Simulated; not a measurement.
# AlAu (Pm-3m): phonons up a ladder of methods, part 2 of 3

Aim: how much do the phonons of AlAu (Pm-3m) hang on the functional and the potentials, and what does each cost?

DFT PBEsol, scalar-relativistic, plane waves, PAW (the session's first sound run).

So far. Step 3 (Tight relaxation): The forces vanish by symmetry and the pressure is 0.000 GPa, within the tolerances set. The cell now holds 16.00 Å³/atom.

**4. Phonons at this level, cutoff 420 eV, level PBEsol, PAW**

Phonons at the base level, against which the other rungs are read.

The input, input.yaml:

```yaml
crystal:
  lattice:
    - [3.1749734645, 0.0, 0.0]
    - [0.0, 3.1749734645, 0.0]
    - [0.0, 0.0, 3.1749734645]
  atoms:
    - { symbol: Al, position: [0.0, 0.0, 0.0] }
    - { symbol: Au, position: [0.5, 0.5, 0.5] }
kpoints:
  mp_grid: { grid: [12, 12, 12] }
hamiltonian:
  xc: pbesol
scf:
  occupations: { method: methfessel_paxton, width: 0.15 }
output:
  eigenvalues: true
phonons:
  method: dfpt
  qmesh: [2, 2, 2]
  temperatures: { t_max: 1000, t_step: 50 }
  qpath:
    path:
      - [[0.0, 0.0, 0.0], [0.0, 0.5, 0.0], [0.5, 0.5, 0.0], [0.0, 0.0, 0.0], [0.5, 0.5, 0.5], [0.0, 0.5, 0.0]]
      - [[0.5, 0.5, 0.5], [0.5, 0.5, 0.0]]
    npoints: 10
```

On the command line:

```console
$ dft run input.yaml --threads 4 --pin off --max-ram 7168MiB --backend cpu --events-out ev --progress --plain --runs-dir out
```

Numbers of over 12 decimals in the logs are rounded to 6 here.

Log:

```text
[...]
Crystal: 2 atoms, lattice volume = 32.005 Å³
Basis set: ecut = 420 eV, 619 PW (Γ), exchange–correlation on 48×48×48 points (8 copies of the dense FFT grid, shifted against one another)
Bands: 15, of which v1, the nominal top of the filled ones, is band 11 counted from 1 (10 counted from 0)
Symmetry: 48 space group operations
k-points: 84 of 1728
[...]
SCF iter   1: F=—  HF=-13532.221310 eV  |F-HF|=—  |Δ(HF+E_count)|=         —  Δρ=4.24e-3  dr2=6.63e-3  ethr=1.77e-3  ⟨swp⟩=4.5  Hψ=5808  notcnv=0
[...]
SCF iter   8: F=-13532.219374 eV  HF=-13532.219374 eV  |F-HF|=3.64e-12  |Δ(HF+E_count)|=  5.20e-10  S|Δr|=    0.00e0  Δρ=1.18e-7  dr2=9.73e-13  ethr=1.00e-12  ⟨swp⟩=4.9  Hψ=6367  notcnv=0
[...]
SCF 1 converged in 8 iterations: F = -13532.219374 eV  dr2 = 9.73e-13
[...]
SCF iter   2: F=-13532.219374 eV  HF=-13532.219374 eV  |F-HF|=1.09e-11  |Δ(HF+E_count)|=   2.97e-8  S|Δr|=    0.00e0  Δρ=1.29e-7  dr2=5.29e-12  ethr=1.00e-12  ⟨swp⟩=5.6  Hψ=4792  notcnv=0
SCF 2 converged in 2 iterations: F = -13532.219374 eV  dr2 = 5.29e-12
phonons: the bands overlap, so this run is a metal and interpolates without the dipole-dipole term. If the crystal is really an insulator or semiconductor, its LO-TO splitting is missing
NSCF: frozen V_eff on 84 k-points
[...]
DFPT response loops at q = (0, 0, 0) (fractional): preconditioner auto → Kerker (q_TF=auto, 2.563 Å⁻¹) (partly filled bands, converged f_vac=0.000); β = 1.00, the filter's whole step (`scf.mixing.beta` (0.50) is not read by the response loops under this deck's `scf.mixing.preconditioner`; to damp them name `kerker` or `kerker_dos`, under which they read `scf.mixing.beta`, and type it under 1.00, their step now; both keys bind the ground state too); Broyden in place of MSR1
[...]
SCF converged after 8 iterations
[...]
Free energy (F): -13532.219374 eV
[...]
Internal energy: -13532.219897 eV  (E = F + TS)
E sigma→0 (E₀):  -13532.219505 eV
Entropy (-TS):   0.000523 eV (0.261 meV/atom)
Fermi energy:    16.054756 eV
[...]
--- Band table (eV; the first three rows and the last of 84) ---
  k-point 0: bands = [... 7 lower, 11.1761, 11.1761, 11.1761, 18.8626, 18.8626, 18.8626, 23.1841, 23.4887]
  k-point 1: bands = [... 7 lower, 11.0993, 11.0993, 11.1843, 17.9925, 19.0479, 19.0479, 23.3531, 23.3627]
  k-point 2: bands = [... 7 lower, 10.9008, 10.9008, 11.2069, 16.4014, 19.5711, 19.5711, 22.9932, 23.5355]
  k-point 83: bands = [... 7 lower, 12.1336, 12.1336, 15.7127, 16.8041, 16.8041, 16.8041, 18.3597, 19.7976]
--- Phonons (Γ-DFPT): 2 representative perturbations + reference (Σ response iterations 7) ---
  ASR residual: 6.350e-5 → 0.000e0 eV/Å²; symmetrization residual: 1.589e-6 eV/Å²
  ASR residual per site (eV/Å²): 3.49e-6 6.35e-5
  Γ frequencies (cm⁻¹): 0.00 0.00 0.00 159.12 159.12 159.12
--- Phonons (arbitrary-q DFPT): 4 irreducible q on the 2×2×2 mesh ---
  q = [0.0000, 0.0000, 0.0000] (star 1, of the zone-centre solve; hermiticity 1.44e-6, symmetrization 1.65e-12): -0.00 0.00 0.00 159.12 159.12 159.12
  q = [0.0000, 0.0000, -0.5000] (star 3, 4 solved perturbations in 1078 linear systems a pass and spin channel, the states on 343 of 1728 k-point pairs; hermiticity 1.01e-13, symmetrization 2.16e-12): 31.76 31.76 84.90 181.47 181.47 280.07
[...]
q = [-0.5000, -0.5000, -0.5000] (star 1, 2 solved perturbations on 196 of 1728 k-point pairs; hermiticity 4.13e-13, symmetrization 3.97e-12): 66.64 66.64 66.64 214.15 214.15 214.15
  sum rule: each row above includes the acoustic sum rule's correction from the zone centre's row sums; it moved no ω² by more than (0.30 cm⁻¹)²
  mesh force constants: q→R imaginary residual 3.75e-17; ASR residual 6.350e-5 → 0.000e0 eV/Å²; symmetrization residual 2.665e-15 eV/Å²
  interpolated dispersion: 62 rows × 6 modes
  density of states and harmonic sums: on the 20×20×20 q-mesh, interpolated from the force constants of a 2×2×2 supercell (no non-analytic term)
  largest difference from the sums on the solved wave vectors: F 2.45e-1 eV, S 3.07e-4 and C_V 6.41e-5 eV/K
  zero-point energy: 0.043867 eV/cell   skipped modes (ω ≤ 0): 222, of them read as no rigid motion or as one in doubt: 219 (7.869e-1 modes/cell left out, lowest -44.50 cm⁻¹)   left out of the sums: 1.31e-1 of the cell's modes: C_V's classical limit lies that fraction below 3 k_B per atom; for a crystal, a wire or a layer, F and S can be off by more, and a phonons.interpolated_qmesh denser along its periods is the remedy for the sampling
```

It took 41 s on 4 threads of Arm Neoverse V1, shared host; peak memory 0.69 GiB.

The column dr2 measures how far the density is from self-consistency, as an energy; F and HF (Harris–Foulkes) agree once it is small.

Numbers from this step:

* sum-rule residual before enforcement: 6.35e-5 eV/Å²
* lowest frequency on the path: -44.50 cm⁻¹
* point group: m-3m
* highest frequency on the path or at a solved wavevector: 280.1 cm⁻¹
* highest optical mode at the zone centre (no LO-TO term): 159.1 cm⁻¹
* lowest optical zone-centre mode: 159.1 cm⁻¹
* lowest mode on the q mesh (acoustic modes at Γ apart): -44.5 cm⁻¹

Patterns of degenerate modes are one choice out of their space. The modes at Γ (shares of kinetic energy by element, %):

```
mode  frequency (cm⁻¹)  symmetry  Al %  Au %
   1               0.0  acoustic    12    88
   2               0.0  acoustic    12    88
   3               0.0  acoustic    12    88
   4             159.1       T1u    88    12
   5             159.1       T1u    88    12
   6             159.1       T1u    88    12
```

Displacements in mode 6 (159.1 cm⁻¹), the largest set to 1:
```
Al1  0.00 -0.05  1.00
Au2  0.00  0.01 -0.14
```

Interpolated from a 2×2×2 q mesh, rough between the solved points. The phonon branches at the labelled points (cm⁻¹):

```
    point  branch 1  branch 2  branch 3  branch 4  branch 5  branch 6
        Γ         0         0         0       159       159       159
  halfway        28        28        66       170       170       226
        X        32        32        85       182       182       280
  halfway       -15        14        39       175       214       259
        M       -44       -44       -38       168       238       238
  halfway        -3        18        58       172       216       224
        Γ         0         0         0       159       159       159
  halfway        22        30        30       212       212       213
        R        67        67        67       214       214       214
  halfway       -31        26        48       198       210       243
        X        32        32        85       182       182       280
jump to R        67        67        67       214       214       214
  halfway        29        29        39       192       227       227
        M       -44       -44       -38       168       238       238
```

The phonon branches as a text plot (rows in cm⁻¹):

```
    273 |      ****                                    ***
    260 |     *    *                                 **
    246 |    *      ***                             *
    233 |            ********                      *         ****
    219 |   *       *        *          ************      ***
    206 |          *          *        **        *****     **
    192 |  *      *            *     **             ****     *
    179 | *  ********      ***  *   *                  ***    **
    165 |****        ******   *******                           *
    152 |
    138 |
    125 |
    111 |
     98 |
     84 |     ****                                      **
     70 |   **    *                          ****      *  *
     57 |          *         ***    ***     **  ****  *    *
     43 |  *               **   *      * ****     * ***     **
     30 | * ********      *      * *   **         **** ***   *
     16 |***      ***        ***** **** *              *
      3 |*                   *   **
    -11 |           *      **              *                  *
    -24 |           **   ****            **        * **       **
    -38 |             ****                          *          **
         Γ      X      M          Γ            R        X|R     M
```

Acoustic zeros apart, the lowest mode solved is imaginary, 44.5i cm⁻¹, so the energy falls along it.

**5. Relaxation at the next level, cutoff 420 eV, level LDA, PAW**

LDA is the simplest rung. It overbinds, so a smaller cell is to be expected. The cell is relaxed at this level first, starting from the base cell; the level goes from PBEsol, PAW to LDA, PAW.

This step: DFT LDA, scalar-relativistic, plane waves, PAW.

input.yaml, the sections that differ from step 4:

```yaml
hamiltonian:
  xc: lda
output:
  forces: true
  stress: true
  eigenvalues: true
relax:
  adjacent_minimum: "off"
  f_tol: 0.001
  max_steps: 60
  cell: { stress_tol: 0.01 }
# crystal, kpoints, scf: as in step 4
# phonons: removed
```

Log:

```text
[...]
Crystal: 2 atoms, lattice volume = 32.005 Å³
Basis set: ecut = 420 eV, 619 PW (Γ)
Bands: 15, of which v1, the nominal top of the filled ones, is band 11 counted from 1 (10 counted from 0)
Symmetry: 48 space group operations
[...]
k-points: 84 of 1728
[...]
k-point 83: bands = [... 7 lower, 12.4159, 12.4159, 16.0073, 17.0929, 17.0929, 17.0929, 18.7165, 20.2505]
--- Relaxed structure (5 steps of the walk, 5 accepted, 2 SCFs on fresh bases) ---
[...]
cell:  # Å, volume = 31.2400 Å³
    - [3.149467, 0, 0]
    - [0, 3.149467, 0]
    - [0, 0, 3.149467]
  atoms:
    - { symbol: Al, position: [0, 0, 0] }
    - { symbol: Au, position: [0.5, 0.5, 0.5] }
[key lines of the parts left out:]
SCF converged after 4 iterations
Free energy (F): -13378.441122 eV
Fermi energy:    16.390593 eV
P = ⅓ Tr σ = 0.0000 GPa (0.000 kbar)
```

It took 5.8 s on 4 threads; peak memory 0.34 GiB; 18 s of CPU time.

Step by step:

```
step  energy less that of the first step (eV)  largest force component (eV/Å)  pressure (GPa)  volume (Å³)
   1                                   0.0000                          0.0000           -3.16        32.01
   2                                  -0.0040                          0.0000            2.55        30.71
   3                                  -0.0080                          0.0000           -0.16        31.28
   4                                  -0.0080                          0.0000           -0.01        31.24
  5*                                  -0.0078                          0.0000           -0.01        31.24
   6                                  -0.0078                          0.0000            0.00        31.24
  7*                                  -0.0078                          0.0000            0.00        31.24
```

Relaxation steps marked * repeat the geometry before them on a plane-wave basis chosen anew for their cell, so energy and pressure can jump there.

The run keeps the 48 symmetry operations that it works with, so distortions that break them were not tested.

```
conventional cell, symmetrised  before  after  change
                         a (Å)   3.175  3.149  -0.8 %
                         b (Å)   3.175  3.149  -0.8 %
                         c (Å)   3.175  3.149  -0.8 %
              volume (Å³/atom)   16.00  15.62  -2.4 %
```

Final coordinates:

```xyz
2
Lattice="3.1495 0.0000 0.0000 0.0000 3.1495 0.0000 0.0000 0.0000 3.1495" Properties=species:S:1:pos:R:3 pbc="T T T"
Al    0.0000    0.0000    0.0000
Au    1.5747    1.5747    1.5747
```

This step gave:

```
pressure        : 1.11e-5 GPa
volume per atom : 15.62 Å³
```

The volume is 15.62 Å³/atom, -2.4 % against the base level.

The cell shrank by 2.4 % in volume.

**6. Phonons at this level, cutoff 420 eV, level LDA, PAW**

Phonons at this level's own cell.

The input, input.yaml:

```yaml
crystal:
  lattice:
    - [3.1494665872, 0.0, 0.0]
    - [0.0, 3.1494665872, 0.0]
    - [0.0, 0.0, 3.1494665872]
  atoms:
    - { symbol: Al, position: [0.0, 0.0, 0.0] }
    - { symbol: Au, position: [0.5, 0.5, 0.5] }
kpoints:
  mp_grid: { grid: [12, 12, 12] }
hamiltonian:
  xc: lda
scf:
  occupations: { method: methfessel_paxton, width: 0.15 }
output:
  eigenvalues: true
phonons:
  method: dfpt
  qmesh: [2, 2, 2]
  temperatures: { t_max: 1000, t_step: 50 }
  qpath:
    path:
      - [[0.0, 0.0, 0.0], [0.0, 0.5, 0.0], [0.5, 0.5, 0.0], [0.0, 0.0, 0.0], [0.5, 0.5, 0.5], [0.0, 0.5, 0.0]]
      - [[0.5, 0.5, 0.5], [0.5, 0.5, 0.0]]
    npoints: 10
```

Log:

```text
[...]
Crystal: 2 atoms, lattice volume = 31.240 Å³
Basis set: ecut = 420 eV, 619 PW (Γ), exchange–correlation on 48×48×48 points (8 copies of the dense FFT grid, shifted against one another)
Bands: 15, of which v1, the nominal top of the filled ones, is band 11 counted from 1 (10 counted from 0)
Symmetry: 48 space group operations
k-points: 84 of 1728
[...]
k-point 83: bands = [... 7 lower, 12.4159, 12.4159, 16.0073, 17.0929, 17.0929, 17.0929, 18.7165, 20.2505]
[...]
ASR residual: 1.370e-5 → 0.000e0 eV/Å²; symmetrization residual: 1.389e-6 eV/Å²
  ASR residual per site (eV/Å²): 8.06e-7 1.37e-5
  Γ frequencies (cm⁻¹): 0.00 0.00 0.00 158.85 158.85 158.85
--- Phonons (arbitrary-q DFPT): 4 irreducible q on the 2×2×2 mesh ---
[...]
interpolated dispersion: 62 rows × 6 modes
[...]
[key lines of the parts left out:]
SCF converged after 8 iterations
Free energy (F): -13378.441122 eV
Fermi energy:    16.390594 eV
```

The job ended after 39 s (4 threads; peak memory 0.68 GiB; 2.4 min of CPU time).

The highest optical mode at the zone centre (no LO-TO term) is 158.8 cm⁻¹, -0.3 cm⁻¹ against the base run, at a volume -2.4 % from the base. Acoustic zeros apart, the lowest mode solved is imaginary, 46.5i cm⁻¹, so the energy falls along it.

**7. Relaxation at the next level, cutoff 1034.03 eV, level BLYP, NC**

BLYP is a GGA built for molecules and tends to give solids large cells. Norm-conserving potentials are used, which need a higher cutoff. The cell is relaxed at this level first, starting from the base cell; the level goes from PBEsol, PAW to BLYP, NC, with a cutoff of 1034 eV. More than one thing changes, so a shift can't be laid on one alone.

This step: DFT BLYP, scalar-relativistic, plane waves, norm-conserving pseudopotentials.

The input, input.yaml:

```yaml
crystal:
  lattice:
    - [3.1749734645, 0.0, 0.0]
    - [0.0, 3.1749734645, 0.0]
    - [0.0, 0.0, 3.1749734645]
  atoms:
    - { symbol: Al, position: [0.0, 0.0, 0.0] }
    - { symbol: Au, position: [0.5, 0.5, 0.5] }
kpoints:
  mp_grid: { grid: [12, 12, 12] }
hamiltonian:
  xc: blyp
  pseudopotentials: { kind: nc }
scf:
  occupations: { method: methfessel_paxton, width: 0.15 }
output:
  forces: true
  stress: true
  eigenvalues: true
relax:
  adjacent_minimum: "off"
  f_tol: 0.001
  max_steps: 60
  cell: { stress_tol: 0.01 }
```

Log:

```text
[...]
Crystal: 2 atoms, lattice volume = 32.005 Å³
Basis set: ecut = 1034.032677 eV, 2469 PW (Γ), exchange–correlation on 72×72×72 points (8 copies of the dense FFT grid, shifted against one another)
Bands: 15, of which v1, the nominal top of the filled ones, is band 11 counted from 1 (10 counted from 0)
Symmetry: 48 space group operations
[...]
k-points: 84 of 1728
[...]
k-point 83: bands = [... 7 lower, 10.6020, 10.6020, 13.4346, 15.5742, 15.5742, 15.5742, 15.9425, 17.7257]
--- Relaxed structure (6 steps of the walk, 6 accepted, 2 SCFs on fresh bases) ---
[...]
cell:  # Å, volume = 36.1112 Å³
    - [3.305324, 0, 0]
    - [0, 3.305324, 0.0]
    - [0, 0.0, 3.305324]
  atoms:
    - { symbol: Al, position: [0, 0, 0] }
    - { symbol: Au, position: [0.5, 0.5, 0.5] }
[key lines of the parts left out:]
SCF converged after 5 iterations
Free energy (F): -4188.983262 eV
Fermi energy:    14.196592 eV
P = ⅓ Tr σ = 0.0003 GPa (0.003 kbar)
```

Run time: 24 s. Hardware: 4 threads; peak memory 0.42 GiB.

Step by step:

```
step  energy less that of the first step (eV)  largest force component (eV/Å)  pressure (GPa)  volume (Å³)
   1                                   0.0000                          0.0000           12.48        32.01
   2                                  -0.1336                          0.0000           -1.82        36.91
   3                                  -0.1387                          0.0000           -0.42        36.21
   4                                  -0.1390                          0.0000           -0.01        36.01
  5*                                  -0.1416                          0.0000            0.20        36.01
   6                                  -0.1417                          0.0000            0.01        36.11
   7                                  -0.1417                          0.0000            0.00        36.11
  8*                                  -0.1417                          0.0000            0.00        36.11
```

Relaxation steps marked * repeat the geometry before them on a plane-wave basis chosen anew for their cell, so energy and pressure can jump there.

Forces are held to the 48 operations that the run works with; a distortion that breaks them can't arise in this run.

```
conventional cell, symmetrised  before  after   change
                         a (Å)   3.175  3.305   +4.1 %
                         b (Å)   3.175  3.305   +4.1 %
                         c (Å)   3.175  3.305   +4.1 %
              volume (Å³/atom)   16.00  18.06  +12.8 %
```

The relaxed structure:

```xyz
2
Lattice="3.3053 0.0000 0.0000 0.0000 3.3053 0.0000 0.0000 0.0000 3.3053" Properties=species:S:1:pos:R:3 pbc="T T T"
Al    0.0000    0.0000    0.0000
Au    1.6527    1.6527    1.6527
```

Numbers from this step:

```yaml
pressure: 3.33e-4 GPa
volume_per_atom: 18.06 Å³
```

The volume is 18.06 Å³/atom, +12.8 % against the base level.

(Part 2 of 3 ends here.)

[Logs are printed without paths, hosts, clocks, repeated set-up lines and the standing remarks that a program may print on its own settings, such as how far it seeks lower states.]

[Hosts, paths, dates, database ids (printed as entryN), source tags and the programs' standing remarks are cut or masked in the printed files.]
